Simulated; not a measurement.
# C_i (4-fold void) in SiC (F-43m): charge-transition levels and formation energies

Charge states of C_i (4-fold void) in SiC (F-43m), set against the band edges. Model: a cell of 54 host atoms with 1 C put in.

Main program and level: unnamed code; place-levels on r2SCAN runs: charge-transition levels and formation energies with image-charge correction and potential alignment at the atomic sites.

**What experiment says.**

For SiC, cubic 3C zincblende (literature value), “Insight into the structural, elastic and electronic properties of a new orthorhombic 6O-SiC polytype” (2020, pmc:7200658) quotes earlier work: band gap (indirect gap) 2.4 eV [literature value; measurement temperature and method not stated].

## Step 1: The structure

The cell holds 55 atoms: 27 Si and 28 C. Its edges and angles: a = 9.242 Å, b = 9.242 Å, c = 9.242 Å, α = 60.0°, β = 60.0°, γ = 60.0°. It derives from SiC (space group F-43m). Nearest the centre at fractional (0.250, 0.917, 0.250): C55 at 0.00 Å, Si21 at 1.89 Å, Si3 at 1.89 Å, Si19 at 1.89 Å, Si33 at 1.89 Å, C4 at 2.18 Å, C20 at 2.18 Å, C2 at 2.18 Å.

Screening for the image-charge correction: ε∞ = 7.01, ε0 = 10.34, computed on the host (DFPT, PBEsol, on the LDA cell), and a cell off the functional's own equilibrium shifts the ionic part.

The cell's shortest repeat is 9.2 Å.

## Step 2: Charge states

A transition level is the Fermi level at which two charge states cost the same, so each charge needs its own total energy, at its own relaxed structure.

Random displacements of about 0.05 Å break the site symmetry at the start, so that the relaxation can reach a distorted minimum if there is one. Forces are taken on a 2×2×2 shifted mesh. The cell holds 2 electrons more than the neutral one, with a uniform background that keeps it neutral on the whole.

The sampling was tested on the host first: at the k-points planned (1x1x1 shifted 0.25 0.25 0.25) its energy lies 0.119 eV an atom from the dense-mesh value, so the final energies take a denser sampling.

One of the inputs; charge, spin and start change from state to state.

Input file qm2.relax/input.yaml:

```yaml
crystal:
  lattice:
    - [0.0, 6.53484224, 6.53484224]
    - [6.53484224, 0.0, 6.53484224]
    - [6.53484224, 6.53484224, 0.0]
  atoms:
    - { symbol: Si, position: [0.0, 0.0, 0.0] }
    - { symbol: C, position: [0.08333333, 0.08333333, 0.08333333] }
    - { symbol: Si, position: [0.0, 0.0, 0.33333333] }
    - { symbol: C, position: [0.08333333, 0.08333333, 0.41666667] }
    - { symbol: Si, position: [0.0, 0.0, 0.66666667] }
[... 1 atom line left out ...]
    - { symbol: Si, position: [0.0, 0.33333333, 0.0] }
[... 1 atom line left out ...]
    - { symbol: Si, position: [0.0, 0.33333333, 0.33333333] }
[... 6 atom lines left out ...]
    - { symbol: C, position: [0.08333333, 0.75, 0.41666667] }
    - { symbol: Si, position: [0.0, 0.66666667, 0.66666667] }
[... 1 atom line left out ...]
    - { symbol: Si, position: [0.33333333, 0.0, 0.0] }
    - { symbol: C, position: [0.41666667, 0.08333333, 0.08333333] }
    - { symbol: Si, position: [0.33333333, 0.0, 0.33333333] }
[... 3 atom lines left out ...]
    - { symbol: Si, position: [0.33333333, 0.33333333, 0.0] }
[... 6 atom lines left out ...]
    - { symbol: C, position: [0.41666667, 0.75, 0.08333333] }
    - { symbol: Si, position: [0.33333333, 0.66666667, 0.33333333] }
    - { symbol: C, position: [0.41666667, 0.75, 0.41666667] }
    - { symbol: Si, position: [0.33333333, 0.66666667, 0.66666667] }
[... 1 atom line left out ...]
    - { symbol: Si, position: [0.66666667, 0.0, 0.0] }
[... 13 atom lines left out ...]
    - { symbol: Si, position: [0.66666667, 0.66666667, 0.33333333] }
[... 3 atom lines left out ...]
    - { symbol: C, position: [0.25, 0.916667, 0.25] }
  host:
    repeats: [3, 3, 3]
    atoms:
      - { symbol: Si, position: [0.0, 0.0, 0.0] }
      - { symbol: C, position: [0.25, 0.25, 0.25] }
total_charge: -2
basis:
  ecutwfc: 500
  xc_grid: 2
hamiltonian:
  xc: r2scan
kpoints:
  mp_grid: { grid: [2, 2, 2], shift: [0.5, 0.5, 0.5] }
scf:
  occupations: { method: fixed }
  max_iter: 80
output:
  forces: true
  charged_corrections:
    epsilon: 7.01
    static_epsilon: 10.34
    defect_position: [0.25, 0.916667, 0.25]
relax:
  f_tol: 0.02
  max_steps: 80
  random_displacement: { amplitude: 0.05, seed: 3595 }
checkpoint:
  write: "../qm2.relax.run"
  compress: false
  write_wavefunctions: true
  write_every: 100000
```

Launch:

```console
$ dft run input.yaml --threads 4 --pin off --max-ram 7536MiB --backend cpu --events-out ev --progress --plain --runs-dir out
```

The run of this state that the levels use, under r2SCAN:

Input file qm2.point/input.yaml:

```yaml
crystal:
  checkpoint: "../qm2.relax.run"
  host: checkpoint
total_charge: -2
basis:
  ecutwfc: 500
  xc_grid: 2
hamiltonian:
  xc: r2scan
kpoints:
  mp_grid: { grid: [2, 2, 2], shift: [0.5, 0.5, 0.5] }
scf:
  occupations: { method: fixed }
  max_iter: 80
output:
  forces: true
  eigenvalues: true
  charged_corrections:
    epsilon: 7.01
    static_epsilon: 10.34
    defect_position: [0.25, 0.916667, 0.25]
  eigenstates: { localisation: true }
  populations: true
  band_densities: [{ bands: [v1, v1] }, { bands: [c1, c1] }]
  write_density: true
  write_potential: true
  volumetric_format: npy
checkpoint:
  read: "../qm2.relax.run"
  write: "../qm2.point.run"
  compress: false
  write_wavefunctions: false
  write_every: 100000
```

Relaxations under r2SCAN at a 2×2×2 shifted mesh; times on 4 threads of Arm Neoverse V1, shared host:

```
charge  moment (μB)  occupations    outcome  steps  largest displacement against the far atoms (Å)     time
    −3            1        fixed    timeout     19                                               -   18 min
    −2            0        fixed  converged     22                                            1.35  7.8 min
    −1            1        fixed    timeout     13                                               -   13 min
     0            0        fixed  converged     29                                            1.29  9.5 min
    +1            1        fixed    timeout     12                                               -   11 min
    −2            2        fixed    timeout     13                                               -   11 min
     0            2        fixed    timeout     14                                               -   11 min
```

Single points under r2SCAN at a 2×2×2 shifted mesh; times on 4 threads of Arm Neoverse V1, shared host:

```csv
charge,moment (μB),occupations,outcome,time
−2,0,fixed,converged,26 s
0,0,fixed,converged,26 s
```

Distances (Å) from C55 to the nearest atoms after relaxation with r2SCAN:

```csv
charge,moment (μB),1.,2.,3.,4.,5.,6.
−2,0,C 1.39,Si 1.68,Si 1.83,C 2.50,Si 2.51,C 2.58
0,0,C 1.36,Si 1.70,Si 1.88,C 2.50,C 2.50,Si 2.63
```

## Step 3: Levels against the band edges, r2SCAN

A charged cell interacts with its images and the background, and its potential has another zero than the host's. place-levels removes the first by a point-charge model, screened by the static dielectric constant since the ions have relaxed around the charge, and the second by comparing potentials at atoms far from the defect.

The host is a run of the defect-free crystal in the same cutoffs, grids and k-points, so that basis and sampling errors cancel in part in the differences. The host is run in a cell of 2 atoms on a matching mesh. Its band edges are searched through the zone by a band path, so the gap is smaller than, or equal to, that on the mesh. Chemical potentials are energies per atom of C (diamond), run with the same functional and cutoff. Carbon is taken as diamond, which semilocal functionals can put about 0.1 eV an atom over graphite.

Input file levels.point.yaml:

```yaml
host:
  run: host.point.run
states: [qm2.point.run, q0.point.run]
geometry_from:
  qm2.point.run: qm2.relax.run
  q0.point.run: q0.relax.run
  host.point.run: host.relax.run
chemical_potentials:
  C:
    energy: -251.555749
    dataset: <sha256 of the dataset>
epsilon: 7.01
static_epsilon: 10.34
vertical:
  - { from: qm2.point.run, to: qm2.point_neutral.run }
```

Launch:

```console
$ dft place-levels levels.point.yaml -- --threads 4 --pin off --max-ram 7536MiB
```

Numbers of over 12 decimals in the logs are rounded to 6 here.

What it wrote:

```text
[... repeated set-up lines and file paths are left out, and long positions are rounded to six places ...]
(0/-2) 1.712 eV above the valence edge (+2.635 eV without the band-filling correction), 0.000 eV under the conduction edge
formation energy of charge 0: +6.951 eV with the Fermi level at the valence edge
formation energy of charge -2: +10.375 eV with the Fermi level at the valence edge
vertical -2 to 0: no energy, since no alignment is typed
  the change from vertical[0].from (qm2.point.run) to vertical[0].to (qm2.point_neutral.run): by its potential at epsilon 7.01 it stands at 0.135 0.044 0.084, with an rms radius of about 3.2 Å (2.2 1.8 1.5 Å across the planes of the cell's vectors); [...]
  edges by r2scan, gap 1.712 eV; the host is sampled to repeats of 18.48 Å
  the defect's cells are sampled to repeats of 18.48 Å, like sampling
  charge 0: +0.000 eV for its dipole among its images, +0.000 omitted
  charge -2: -24286.6044 eV with its correction of +0.513 eV, at epsilon 10.34, aligned at sites: +0.2319 eV, mean over 24 atomic sites at or beyond 4.62 Å from the defect at [0.2500, 0.9167, 0.2500], with -0.000000 for the charge's moments and without [...]
  of states[1] (q0.point.run): its alignment with the host at atomic sites is doubtful: the mean over the far sites moves by +0.0817 eV from their farther parts to their nearer, more than 0.05 eV. [...]
  of states[0] (qm2.point.run): it parts from the run at its places by a charge that spreads by about 2.2 Å along one vector (1.3 Å or more is wide), by its potential at epsilon 7.01, taken for that of held ions (one typed too small widens it), where the cell [...]
  of vertical[0].from (qm2.point.run): it parts from the run at its places by a charge that spreads by about 2.2 Å along one vector (1.3 Å or more is wide), by its potential at epsilon 7.01, taken for that of held ions (one typed too small widens it), where [...]
```

The job ended after 0.2 s (4 threads of Arm Neoverse V1, shared host).

Under r2SCAN the gap is 1.71 eV, (0/−2) 1.71 (with band filling) eV.

Levels between the charges placed, in eV above the valence top:

```csv
,gap (eV),(0/−2)
r2SCAN,1.71,1.71
```

Corrections by state:

```csv
charge,moment (μB),image terms and alignment (eV),band filling (eV),ε used,"over the lowest of its charge, as the program ranks them, band filling apart (eV)"
0,0.0,0.000,-,-,0.000
−2,0.0,0.513,-1.845,10.34,0.000
```

The charged structures listed were also run neutral, and place-levels reads from each pair, by the potential or the spins, how wide the charge is by which they differ; that can be the carrier of either run.

| charge | rms radius (Å) | spread where it is widest against the cell (Å) | wide from (Å) | reading |
| --- | --- | --- | --- | --- |
| −2 | 3.2 | 2.20 | 1.31 | wide |

The neutral runs of these pairs need not share the spin of the lowest neutral state, and very wide values only mean spread over the cell.

From the program's caveats on the states, each cut to its opening words:

- charge 0: its alignment with the host at atomic sites is doubtful: the mean over the far sites moves by +0.0817 eV from their farther parts to their nearer, more than [...]
- charge −2: it parts from the run at its places by a charge that spreads by about 2.2 Å along one vector (1.3 Å or more is wide), by its potential at epsilon 7.01, taken [...]
- charge −2: a band-filling correction moves a carrier to the host's band edge, which changes its energy by -1.845 eV
- charge −2: the far atoms show a dipole or second moment of the defect's charge, for which the correction takes or leaves out 0.279 eV: further moments aren't read, and [...]

The host's formation energy from the elements is -0.356 eV per atom; it sets how far the chemical potentials can move.

Formation energies (eV), C-rich (Δμ(C) = 0.00 eV, Δμ(Si) = -0.71 eV):

```
charge  Fermi level at the valence top  at the conduction bottom
     0                            6.95                      6.95
    −2                           10.38                      6.95
```

Formation energies (eV), Si-rich (Δμ(Si) = 0.00 eV, Δμ(C) = -0.71 eV):

```
charge  Fermi level at the valence top  at the conduction bottom
     0                            7.66                      7.66
    −2                           11.09                      7.66
```

## Step 4: place-levels, PBEsol

PBEsol on the same structure is run to see how far the result rests on the functional, though not on the errors that semilocal functionals share.

Input file qm2.pbesol/input.yaml:

```yaml
crystal:
  checkpoint: "../qm2.relax.run"
  host: checkpoint
total_charge: -2
basis:
  ecutwfc: 420
  xc_grid: 2
hamiltonian:
  xc: pbesol
kpoints:
  mp_grid: { grid: [2, 2, 2], shift: [0.5, 0.5, 0.5] }
scf:
  occupations: { method: fermi_dirac, width: 0.01 }
  max_iter: 80
output:
  forces: true
  eigenvalues: true
  charged_corrections:
    epsilon: 7.01
    static_epsilon: 10.34
    defect_position: [0.25, 0.916667, 0.25]
checkpoint:
  write: "../qm2.pbesol.run"
  compress: false
  write_wavefunctions: false
  write_every: 100000
```

The job ended after 20 s (4 threads; peak memory 1.9 GiB).

Input file levels.pbesol.yaml:

```yaml
host:
  run: host.pbesol.run
  levels_from: { run: edges.pbesol.run }
states: [qm2.pbesol.run, q0.pbesol.run]
geometry_from:
  qm2.pbesol.run: qm2.relax.run
  q0.pbesol.run: q0.relax.run
  host.pbesol.run: host.relax.run
chemical_potentials:
  C:
    energy: -246.667945
    dataset: <sha256 of the dataset>
```

Launch:

```console
$ dft place-levels levels.pbesol.yaml -- --threads 4 --pin off --max-ram 7536MiB
```

What it wrote:

```text
[...]
formation energy of charge 0: +6.599 eV with the Fermi level at the valence edge
formation energy of charge -2: +9.085 eV with the Fermi level at the valence edge
  edges by pbesol of host.levels_from (edges.pbesol.run), its mesh sampled to repeats of 33.89 Å (the valence edge +0.096 eV and the conduction edge -0.480 eV from those of the host's own run), gap 1.243 eV; the host is sampled to repeats of 18.48 Å
[... the lines on each state left out ...]
```

The job ended after 0.18 s (4 threads).

Under PBEsol the gap is 1.24 eV, (0/−2) 1.24 (with band filling) eV; the stage before (r2SCAN) gave a gap of 1.71 eV and levels within 0.47 eV of these.

## Step 5: The ladder

Levels between neighbouring charges, in eV above each run's own valence top:

|  | gap (eV) | (0/−2) | CPU time a state at this stage (restarts are quicker than cold starts) |
| --- | --- | --- | --- |
| r2SCAN, 2×2×2 shifted mesh | 1.71 | 1.71 | 1.7 min |
| PBEsol on r2SCAN structures, 2×2×2 shifted mesh | 1.24 | 1.24 | 80 s |

## Step 6: Results

```yaml
gap_of_the_host: 1.71 eV (r2SCAN)
level_0_minus_2: 1.71 eV above the valence top, at the conduction bottom (2.63 eV above the valence top without the band-filling term)
lowest_of_the_charges_placed_just_above_the_valence_top_0p02_ev: 0
lowest_of_the_charges_placed_just_below_the_conduction_bottom_0p02_ev: 0
lowest_formation_energy_at_mid_gap_of_the_charges_run_c_rich: 6.95 eV
lowest_formation_energy_at_mid_gap_of_the_charges_run_si_rich: 7.66 eV
standing_of_these_levels: doubtful, see below
```

**Reading.** Of the charges placed (−2 and 0), 0 is the lowest from 0.02 eV above the valence top to 0.02 eV below the conduction bottom, a gap of 1.71 eV. An unfinished run of charge −2 (2 μB) already stood 0.06 eV below the state placed, so levels with that charge are not final. Charge −1 is missing from the list. Charges above 0 were not placed, so these runs say nothing of levels that involve them. States placed: 0 at 0 μB; −2 at 0 μB. Other spin states or structures, where not listed, weren't placed. The program finds carriers beyond a band edge of the host and adds a band-filling term at charge −2 (-1.84 eV); steps to such a charge show no bound level, and a defect level inside a band would be read the same way. At charge −2 and 0 the atom put in ends up to 1.3 Å from its starting place, so the name tells the start alone and the levels can join different sites. Charge −3, −1 and +1 was tried but is not among the states placed, since no run of it finished at this stage. The program doubts the alignment of potentials for at least one state, a sign that the cell is small. Keep in mind: r2SCAN makes the gap too small and tends to spread out bound carriers.

Computed beside measured:

| quantity | measured | PBEsol | r2SCAN |
| --- | --- | --- | --- |
| band gap (least gap of the host) (eV) | 2.4 | 1.24 (-1.16 eV) | 1.71 (-0.69 eV) |

Measured values from pmc:7200658 (2020).

Verdict: For the band gap, of the levels listed nearest comes r2SCAN (-0.69 eV, a clear miss) and farthest PBEsol (-1.16 eV, a clear miss). Local and semilocal functionals usually give gaps below the measured ones. Zero-point and thermal motion shift the measured gap.

[Logs are printed without paths, hosts, clocks, repeated set-up lines and the standing remarks that a program may print on its own settings, such as how far it seeks lower states.]

[Hosts, paths, dates, database ids (printed as entryN), source tags and the programs' standing remarks are cut or masked in the printed files.]

[Where a table of states has a column of steps, it counts the stored structures, which are thinned; the runs took as many ionic steps or more.]

[A defect's name tells the site on which it was built; relaxed atoms can leave that site.]

[For some hosts the program warned that the k-mesh of the response run may be too coarse for force constants and the static dielectric constant; such warnings are not shown here.]
